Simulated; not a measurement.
# V_C in C (Fd-3m), charge +2

One charge state (+2) of a vacancy in C (Fd-3m), run in a cell of 90 host atoms with 1 C taken out.

Main program and level: unnamed code; plane-wave PAW DFT, PBEsol; relaxation and single points of a defect supercell at fixed charge in a uniform background.

## Step 1: The starting structure

The cell holds 89 atoms: 89 C. Its edges and angles: a = 7.539 Å, b = 7.539 Å, c = 12.564 Å, α = 60.0°, β = 60.0°, γ = 60.0°. It derives from C (space group Fd-3m). Nearest the centre at fractional (0.417, 0.417, 0.450): C46 at 1.54 Å, C54 at 1.54 Å, C74 at 1.54 Å, C45 at 1.54 Å, C73 at 2.51 Å, C44 at 2.51 Å, C53 at 2.51 Å, C18 at 2.51 Å. The cell carries charge +2.

Structure file:

```xyz
89
Lattice="0.0000 5.3306 5.3306 5.3306 0.0000 5.3306 8.8844 8.8844 0.0000" Properties=species:S:1:pos:R:3 pbc="T T T"
C     0.0000    0.0000    0.0000
C     0.8884    0.8884    0.8884
C     1.7769    1.7769    0.0000
C     2.6653    2.6653    0.8884
C     3.5538    3.5538    0.0000
C     4.4422    4.4422    0.8884
C     5.3306    5.3306    0.0000
C     6.2191    6.2191    0.8884
C     7.1075    7.1075    0.0000
C     7.9960    7.9960    0.8884
C     1.7769    0.0000    1.7769
C     2.6653    0.8884    2.6653
C     3.5538    1.7769    1.7769
C     4.4422    2.6653    2.6653
C     5.3306    3.5538    1.7769
C     6.2191    4.4422    2.6653
C     7.1075    5.3306    1.7769
C     7.9960    6.2191    2.6653
C     8.8844    7.1075    1.7769
C     9.7728    7.9960    2.6653
C     3.5538    0.0000    3.5538
C     4.4422    0.8884    4.4422
C     5.3306    1.7769    3.5538
C     6.2191    2.6653    4.4422
C     7.1075    3.5538    3.5538
C     7.9960    4.4422    4.4422
C     8.8844    5.3306    3.5538
C     9.7728    6.2191    4.4422
C    10.6613    7.1075    3.5538
C    11.5497    7.9960    4.4422
C     0.0000    1.7769    1.7769
C     0.8884    2.6653    2.6653
C     1.7769    3.5538    1.7769
C     2.6653    4.4422    2.6653
C     3.5538    5.3306    1.7769
C     4.4422    6.2191    2.6653
C     5.3306    7.1075    1.7769
C     6.2191    7.9960    2.6653
C     7.1075    8.8844    1.7769
C     7.9960    9.7728    2.6653
C     1.7769    1.7769    3.5538
C     2.6653    2.6653    4.4422
C     3.5538    3.5538    3.5538
C     4.4422    4.4422    4.4422
C     5.3306    5.3306    3.5538
C     7.1075    7.1075    3.5538
C     7.9960    7.9960    4.4422
C     8.8844    8.8844    3.5538
C     9.7728    9.7728    4.4422
C     3.5538    1.7769    5.3306
C     4.4422    2.6653    6.2191
C     5.3306    3.5538    5.3306
C     6.2191    4.4422    6.2191
C     7.1075    5.3306    5.3306
C     7.9960    6.2191    6.2191
C     8.8844    7.1075    5.3306
C     9.7728    7.9960    6.2191
C    10.6613    8.8844    5.3306
C    11.5497    9.7728    6.2191
C     0.0000    3.5538    3.5538
C     0.8884    4.4422    4.4422
C     1.7769    5.3306    3.5538
C     2.6653    6.2191    4.4422
C     3.5538    7.1075    3.5538
C     4.4422    7.9960    4.4422
C     5.3306    8.8844    3.5538
C     6.2191    9.7728    4.4422
C     7.1075   10.6613    3.5538
C     7.9960   11.5497    4.4422
C     1.7769    3.5538    5.3306
C     2.6653    4.4422    6.2191
C     3.5538    5.3306    5.3306
C     4.4422    6.2191    6.2191
C     5.3306    7.1075    5.3306
C     6.2191    7.9960    6.2191
C     7.1075    8.8844    5.3306
C     7.9960    9.7728    6.2191
C     8.8844   10.6613    5.3306
C     9.7728   11.5497    6.2191
C     3.5538    3.5538    7.1075
C     4.4422    4.4422    7.9960
C     5.3306    5.3306    7.1075
C     6.2191    6.2191    7.9960
C     7.1075    7.1075    7.1075
C     7.9960    7.9960    7.9960
C     8.8844    8.8844    7.1075
C     9.7728    9.7728    7.9960
C    10.6613   10.6613    7.1075
C    11.5497   11.5497    7.9960
```

The host's dielectric constants go in as inputs: 5.87 for the electrons alone, 5.87 with the ions, from a response run on this crystal (DFPT, PBEsol) at that run's own cell.

The cell's shortest repeat is 7.5 Å.

## Step 2: Geometry, PBEsol

Each atom starts 0.05 Å or so off its site in a random direction: a symmetric start keeps its symmetry, and would miss off-centre moves and Jahn–Teller distortions. Forces are taken at one point at (¼, ¼, ¼). The cell holds 2 electrons fewer than the neutral one, with a uniform background that keeps it neutral on the whole.

File qp2.relax/input.yaml:

```yaml
crystal:
  lattice:
    - [0.0, 1.77688093, 1.77688093]
    - [1.77688093, 0.0, 1.77688093]
    - [1.77688093, 1.77688093, 0.0]
  atoms:
    - { symbol: C, position: [0.0, 0.0, 0.0] }
    - { symbol: C, position: [0.25, 0.25, 0.25] }
  supercell: [3, 3, 5]
  defects: [{ vacancy: 45 }]
total_charge: 2
basis:
  ecutwfc: 420
  xc_grid: 2
hamiltonian:
  xc: pbesol
  pseudopotentials: { kind: paw, paw: { folder: soft_1 }, xc_functional: pbe }
kpoints:
  mp_grid: { grid: [1, 1, 1], shift: [0.25, 0.25, 0.25] }
scf:
  occupations: { method: fixed }
  max_iter: 100
output:
  forces: true
  charged_corrections: { epsilon: 5.87, static_epsilon: 5.87 }
relax:
  f_tol: 0.02
  max_steps: 80
  random_displacement: { amplitude: 0.05, seed: 2997 }
checkpoint:
  write: "../qp2.relax.run"
  compress: false
  write_wavefunctions: true
  write_every: 100000
```

Command:

```bash
$ dft run input.yaml --threads 8 --pin off --max-ram 15073MiB --backend cpu --events-out ev --progress --plain --runs-dir out
```

Numbers of over 12 decimals in the logs are rounded to 6 here.

What it wrote:

```text
[... repeated set-up lines and file paths are left out, and long positions are rounded to six places ...]
Engine: dft, x86_64-unknown-linux-gnu
Pseudopotentials: kind: paw
Pseudopotential: C, paw, valence charge 4, recommended cutoff 420 eV (normal), soft_1/C.paw
Functional definition: PBEsol
  exchange = pbesol_x
  correlation = pbesol_c
Crystal: 89 atoms, lattice volume = 504.914 Å³
Basis set: ecut = 420 eV, 9927 PW (Γ), exchange–correlation on 108×108×180 points (8 copies of the dense FFT grid, shifted against one another)
Bands: 266, of which v1, the nominal top of the filled ones, is band 177 counted from 1 (176 counted from 0)
Symmetry: 1 space group operations
k-points: 1
Non-local potential: C, projectors of the file, l = 0: 2, l = 1: 2, l = 2: 1
PAW form: soft (Blöchl's): semilocal exchange-correlation on the pseudo side does not see the compensation charge
PAW frozen core: C, regenerated for the run's functional, and the local potential with it (the file was generated under x = pbe(κ = 0.804, μ = 0.219515), c = pbe(β = 0.066725))
PAW one-centre angular grid: C, 110 points (default); XC on 64 Gauss nodes
Initial density: superposition of atomic densities (chi_scale 0.1, normalization cell)
Initial wavefunctions: pseudopotential atomic-orbital guess
Functional: x = pbesol(κ = 0.804, μ = 0.123457), c = pbesol(β = 0.046)
SCF iter   1: F=—  HF=-21993.549441 eV  |F-HF|=—  |Δ(HF+E_count)|=         —  Δρ=1.42e-1  dr2=7.82e1  ethr=3.10e-3  ⟨swp⟩=5.0  Hψ=907  notcnv=0  defer=86
preconditioner: auto → Resta (q_TF=auto, 2.572 Å⁻¹)  ε∞=4.4  [insulator: Δε(μ)=2.279 eV  Ē_g=16.880 eV  n_scr=142 (ndim 8)  ℏωp=31.1 eV  f_vac=0.000  ε∞_Penn≈4.4]
SCF iter   2: F=—  HF=-21972.932681 eV  |F-HF|=—  |Δ(HF+E_count)|=    2.06e1  Δρ=7.50e-2  dr2=2.05e1  ethr=3.10e-3  ⟨swp⟩=3.0  Hψ=457  notcnv=0  defer=86
SCF iter   3: F=—  HF=-21965.408230 eV  |F-HF|=—  |Δ(HF+E_count)|=    7.52e0  Δρ=1.69e-2  dr2=2.41e0  ethr=3.10e-3  ⟨swp⟩=3.0  Hψ=366  notcnv=0  defer=86
SCF iter   4: F=—  HF=-21965.092606 eV  |F-HF|=—  |Δ(HF+E_count)|=   3.16e-1  Δρ=6.07e-3  dr2=2.97e-1  ethr=6.80e-4  ⟨swp⟩=4.0  Hψ=423  notcnv=0  defer=87
SCF iter   5: F=—  HF=-21965.106354 eV  |F-HF|=—  |Δ(HF+E_count)|=   1.37e-2  Δρ=2.43e-3  dr2=6.23e-2  ethr=8.38e-5  ⟨swp⟩=3.0  Hψ=265  notcnv=0  defer=87
SCF iter   6: F=—  HF=-21965.104020 eV  |F-HF|=—  |Δ(HF+E_count)|=   2.33e-3  Δρ=1.35e-3  dr2=2.27e-2  ethr=1.76e-5  ⟨swp⟩=2.0  Hψ=186  notcnv=0  defer=87
SCF iter   7: F=—  HF=-21965.101992 eV  |F-HF|=—  |Δ(HF+E_count)|=   2.03e-3  Δρ=4.64e-4  dr2=2.53e-3  ethr=6.41e-6  ⟨swp⟩=2.0  Hψ=188  notcnv=0  defer=87
SCF iter   8: F=—  HF=-21965.101700 eV  |F-HF|=—  |Δ(HF+E_count)|=   2.92e-4  Δρ=9.79e-5  dr2=9.42e-5  ethr=7.14e-7  ⟨swp⟩=2.0  Hψ=267  notcnv=0  defer=83
SCF iter   9: F=-21965.101691 eV  HF=-21965.101694 eV  |F-HF|=2.62e-6  |Δ(HF+E_count)|=   6.50e-6  Δρ=2.15e-5  dr2=3.71e-6  ethr=2.82e-9  ⟨swp⟩=3.0  Hψ=731  notcnv=0
SCF 1 converged in 9 iterations: F = -21965.101691 eV  dr2 = 3.71e-6
  greatest PAW one-centre occupation: 0.659 electrons in one spin orbital (limit 2), on the C atom at site 44 (counted from 0), in its partial waves of l = 0
relax step   1: F+E_penalty+E_count = -21965.10169128 eV  Δ(F+E_penalty+E_count) = +0.000e0 eV  max|allowed force component| = 4.348e0 eV/Å  Δτ_max = 0.0000 Å  (9 SCF iters, dr2 threshold 1.00e-5 eV, accepted)
[... the SCF cycles and remarks between the steps are left out from here to the last step ...]
relax step   2: F+E_penalty+E_count = -21970.46451399 eV  Δ(F+E_penalty+E_count) = -5.363e0 eV  max|allowed force component| = 1.797e0 eV/Å  Δτ_max = 0.1514 Å  (6 SCF iters, dr2 threshold 1.00e-4 eV, accepted)
relax step   3: F+E_penalty+E_count = -21971.78673557 eV  Δ(F+E_penalty+E_count) = -1.322e0 eV  max|allowed force component| = 2.257e-1 eV/Å  Δτ_max = 0.0529 Å  (6 SCF iters, dr2 threshold 1.00e-4 eV, accepted)
relax step   4: F+E_penalty+E_count = -21971.78955256 eV  Δ(F+E_penalty+E_count) = -2.817e-3 eV  max|allowed force component| = 2.377e-1 eV/Å  Δτ_max = 0.0142 Å  (5 SCF iters, dr2 threshold 3.18e-6 eV, accepted)
relax step   5: F+E_penalty+E_count = -21971.80511281 eV  Δ(F+E_penalty+E_count) = -1.556e-2 eV  max|allowed force component| = 1.771e-2 eV/Å  Δτ_max = 0.0077 Å  (5 SCF iters, dr2 threshold 3.53e-6 eV, accepted)
iter 1 solved again at ethr=1.36e-10 eV; its pass at ethr=3.10e-3 eV (dr2=4.82e-7 eV) is discarded
SCF iter   1: F=—  HF=-21971.805110 eV  |F-HF|=—  |Δ(HF+E_count)|=         —  Δρ=1.03e-5  dr2=4.82e-7  ethr=1.36e-10  ⟨swp⟩=1.0  Hψ=615  notcnv=0  defer=82
SCF iter   2: F=—  HF=-21971.805113 eV  |F-HF|=—  |Δ(HF+E_count)|=   2.56e-6  Δρ=5.88e-6  dr2=1.37e-7  ethr=1.36e-10  ⟨swp⟩=3.0  Hψ=327  notcnv=0  defer=82
SCF iter   3: F=-21971.805113 eV  HF=-21971.805113 eV  |F-HF|=1.37e-8  |Δ(HF+E_count)|=   1.72e-8  Δρ=2.07e-6  dr2=2.59e-8  ethr=2.82e-11  ⟨swp⟩=4.0  Hψ=621  notcnv=0
SCF 6 converged in 3 iterations: F = -21971.805113 eV  dr2 = 2.59e-8
relax step   6: F+E_penalty+E_count = -21971.80511295 eV  Δ(F+E_penalty+E_count) = -1.410e-7 eV  max|allowed force component| = 1.780e-2 eV/Å  Δτ_max = 0.0000 Å  (3 SCF iters, accepted)
NSCF: frozen V_eff on 1 k-points
the band table was solved once a step of the walk had ended and its energy, with any forces and stress, was formed, with the checks that follow a solve (1341 applications of the Hamiltonian). They found nothing against the state; [...]
SCF converged after 3 iterations
Free energy (F): -21971.805113 eV
Harris-Foulkes:  -21971.805113 eV  (|F-HF|=1.37e-8)
Internal energy: -21971.805113 eV  (E = F + TS)
E sigma→0 (E₀):  -21971.805113 eV
Fermi energy:    12.693442 eV
--- Per-component energies (eV) ---
  E_band       = 1494.432641
  E_kinetic    = 7946.644087
  E_local      = -5138.065718  (includes V_loc(G=0)·N_el)
  E_nonlocal   = 2041.487065
  E_hartree    = 1264.548362
  E_xc         = -4193.726668
  E_vxc        = -5193.588004  (∫ρ·V_xc dr)
  E_paw        = -8547.594919  (= ΣΔE_a)
  E_vpaw       = -691.142933  (= ΣTr[D̂ρ^β])
  E_aug_tail   = 0.001786  (compensation charges beyond the density's cutoff)
  E_ewald      = -15346.977051
  E_core_change = 1.877943  (= ΣΔE_core)
  E_smearing   = -0.000000  (= −TS)
  E_closure    = -0.000000  (closes the sum)
  E_deformation_potential = 43.131913  (in the stress; not in F)
  Σ components = -21971.805113   (vs F -21971.805113, Δ=0.00e0)
--- Forces (eV/Å), atoms counted from 1 ---
  atom   1  C     -0.00464865     0.00060382     0.00292325
  atom   2  C     -0.00432705    -0.00050620     0.00038296
  [... 13 atoms left out ...]
  atom  16  C      0.00091523    -0.00454811    -0.00776584
  [... 19 atoms left out ...]
  atom  36  C      0.00299614    -0.00673177    -0.01034875
  [... 1 atom left out ...]
  atom  38  C      0.00516258     0.00352806    -0.01478060
  [... 5 atoms left out ...]
  atom  44  C     -0.00129984    -0.00624756     0.00141357
  atom  45  C     -0.00006442     0.00481085     0.00441965
  atom  46  C     -0.00041080     0.00122760     0.00701356
  [... 7 atoms left out ...]
  atom  54  C      0.00145460    -0.00148267     0.00114997
  [... 10 atoms left out ...]
  atom  65  C      0.00781379     0.00007051    -0.00106581
  [... 7 atoms left out ...]
  atom  73  C      0.00865112    -0.00242832     0.00024899
  atom  74  C     -0.00247715    -0.00009850    -0.00298448
  [... 15 atoms left out ...]
  max |Σ_I F_I| component: 6.64e-5 eV/Å
--- Charged-cell corrections in eV (Makov–Payne, q = +2.000 e, ε = 5.870) ---
  F (periodic)     = -21971.805113  (uncorrected; the corrections below are reported, never added to it)
  E_corr1          = +1.671352  (monopole, q²α_M/2εL)
  F Makov-Payne    = -21970.133761  (F + E_corr1; no measured alignment; for a localised charge, not one spread in a band: unchecked)
  no potential alignment in this run, which stands beside a crystal: run the host's input off dft write-host-input, and read the two finished runs by dft place-levels (neither reads a slab, a wire or a sheet, whose cell leaves a vacuum)
--- Band table (eV) ---
  k-point 0: bands = ["-8.1529", "-7.1269", "-6.9735", "-6.7552", [... 258 left out ...] "23.6699", "23.7798", "23.8135", "23.8488"]
--- Relaxed structure (6 steps of the walk, 6 accepted, 0 SCFs on fresh bases) ---
  F+E_penalty+E_count = -21971.80511295 eV   max|allowed force component| = 1.780e-2 eV/Å
  atoms:
    - { symbol: C, position: [-0.000850, -0.000558, 0.000456] }
    - { symbol: C, position: [0.083117, 0.083426, 0.049747] }
    [... 13 atoms left out ...]
    - { symbol: C, position: [0.084927, 0.417636, 0.450452] }
    [... 19 atoms left out ...]
    - { symbol: C, position: [0.417384, 0.085199, 0.450453] }
    [... 1 atom left out ...]
    - { symbol: C, position: [0.416657, 0.085544, 0.648023] }
    [... 5 atoms left out ...]
    - { symbol: C, position: [0.417362, 0.417618, 0.250808] }
    - { symbol: C, position: [0.324084, 0.324370, 0.394795] }
    - { symbol: C, position: [0.323142, 0.323419, 0.617039] }
    [... 7 atoms left out ...]
    - { symbol: C, position: [0.325481, 0.690900, 0.394661] }
    [... 10 atoms left out ...]
    - { symbol: C, position: [0.744820, 0.085217, 0.450677] }
    [... 7 atoms left out ...]
    - { symbol: C, position: [0.747080, 0.417326, 0.250676] }
    - { symbol: C, position: [0.690637, 0.325761, 0.394656] }
    [... 15 atoms left out ...]
```

Wall time 12 s (8 threads of Intel Xeon 6975P-C (Granite Rapids), shared host); peak memory 1.2 GiB; 71 s of CPU time.

Step by step:

| step | energy less that of the first step (eV) | largest force component (eV/Å) |
| --- | --- | --- |
| 1 | 0.0000 | 4.3478 |
| 2 | -5.3628 | 1.7966 |
| 3 | -6.6850 | 0.2257 |
| 4 | -6.6879 | 0.2377 |
| 5 | -6.7034 | 0.0177 |
| 6 | -6.7034 | 0.0178 |

The atoms that moved most (Å, from the sites as typed, ahead of the random displacement, the mean shift of all atoms taken out):

```csv
atom,dx,dy,dz,length
C46,0.100,0.100,-0.104,0.176
C45,-0.093,-0.093,-0.094,0.162
C74,-0.087,0.083,0.090,0.150
C54,0.083,-0.087,0.090,0.150
C26,-0.019,0.017,-0.015,0.030
C65,0.017,-0.019,-0.015,0.030
C48,0.015,0.015,-0.018,0.028
C19,0.014,0.016,-0.016,0.026
```

The largest force component ends at 0.0178 eV/Å, within the tolerance of 0.02 eV/Å. The energy fell by 6.70 eV, counted from the randomly displaced start.

Neighbours of the ideal centre at the end:

| atom | distance (Å) |
| --- | --- |
| C74 | 1.686 |
| C54 | 1.688 |
| C45 | 1.704 |
| C46 | 1.714 |
| C65 | 2.486 |
| C47 | 2.487 |
| C26 | 2.488 |
| C75 | 2.490 |
| C55 | 2.492 |
| C38 | 2.492 |
| C18 | 2.493 |
| C36 | 2.493 |
| C16 | 2.494 |
| C44 | 2.497 |
| C73 | 2.498 |
| C53 | 2.498 |

(Part 1 of 2 ends here.)

[Logs are printed without paths, hosts, clocks, repeated set-up lines and the standing remarks that a program may print on its own settings, such as how far it seeks lower states.]

[Hosts, paths, dates, database ids (printed as entryN), source tags and the programs' standing remarks are cut or masked in the printed files.]

[A defect's name tells the site on which it was built; relaxed atoms can leave that site.]

[For some hosts the program warned that the k-mesh of the response run may be too coarse for force constants and the static dielectric constant; such warnings are not shown here.]
